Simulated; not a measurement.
## AlRu (Pm-3m): in-plane stress against strain, fitted and tested on a withheld row

System: AlRu (Pm-3m), 1 Al and 1 Ru in the cell. From the study “AlRu (Pm-3m) under biaxial strain in the (001) plane”.

Method: DFT PBEsol, scalar-relativistic, plane waves, PAW; PAW set soft_1. Settings shared by all rows: cutoff 420 eV. The runs are without spin polarisation, although the cell has an odd electron count. The PAW files were made for PBE; the program adapts parts of them to the functional of the run, but their partial waves stay those of PBE, an approximation that was not tested in this session. Only the zone centre was solved, so an instability at another wavevector cannot show here.

Stress is positive in compression; energies are extrapolated to zero smearing, and E0 is that at rest; the edges not held and the atoms are relaxed in each cell; all runs use 16×16×16 k points and Methfessel-Paxton smearing of 0.2 eV.

Computed values, one withheld:

| strain (%) | in-plane stress (GPa) |
| --- | --- |
| -4 | 15.15 |
| -3 | 11.08 |
| -2 | ? |
| -1 | 3.53 |
| 0 | 0.00 |
| 1 | -3.34 |
| 2 | -6.50 |
| 3 | -9.51 |
| 4 | -12.39 |

Q: Choose a law, fit it, and give the withheld in-plane stress (strain = -2 %).

**Law.** Hooke's law makes the stress proportional to the strain at first, and higher-order elasticity bends the line, so a cubic is fitted; stress is positive in compression. In symbols, σ = c0 + c1 x + c2 x² + c3 x³, x in %, with in-plane stress in GPa.

**Fit.** Least squares on 8 rows gives c0 = 0.0080145, c1 = -3.4229, c2 = 0.085914 and c3 = -0.0011865.

| strain (%) | computed | fit | computed − fit |
| --- | --- | --- | --- |
| -4 | 15.15 | 15.150 | 0.000 |
| -3 | 11.08 | 11.082 | -0.002 |
| -1 | 3.53 | 3.518 | 0.012 |
| 0 | 0.00 | 0.008 | -0.008 |
| 1 | -3.34 | -3.330 | -0.010 |
| 2 | -6.50 | -6.504 | 0.004 |
| 3 | -9.51 | -9.519 | 0.009 |
| 4 | -12.39 | -12.385 | -0.005 |

The slope at zero strain gives a biaxial modulus of −100 c1 = 342 GPa in the (001) plane.

**Prediction.** At strain = -2 % the law predicts 7.207 GPa. The computed value is 7.23 GPa, 0.023 above the prediction (0.3 % of it). The row lies between fitted rows, so this is an interpolation. The miss is 3.1 times the rms residual of the fit, 0.007.

Wall times in the study that this comes from, which may hold more runs than are used here (PBEsol, AlRu, 2 atoms, cutoff 420 eV), all on 4 threads of Arm Neoverse V1, shared host:

| run | k-mesh | runs | wall time |
| --- | --- | --- | --- |
| cell relaxation | 14×14×14 | 1 | 3.2 s |
| cell relaxation | 16×16×16 | 9 | 3.6 to 15 s each |
| DFPT phonons | 16×16×16 | 9 | 9.5 to 28 s each |

[Hosts, paths, dates, database ids (printed as entryN), source tags and the programs' standing remarks are cut or masked in the printed files.]
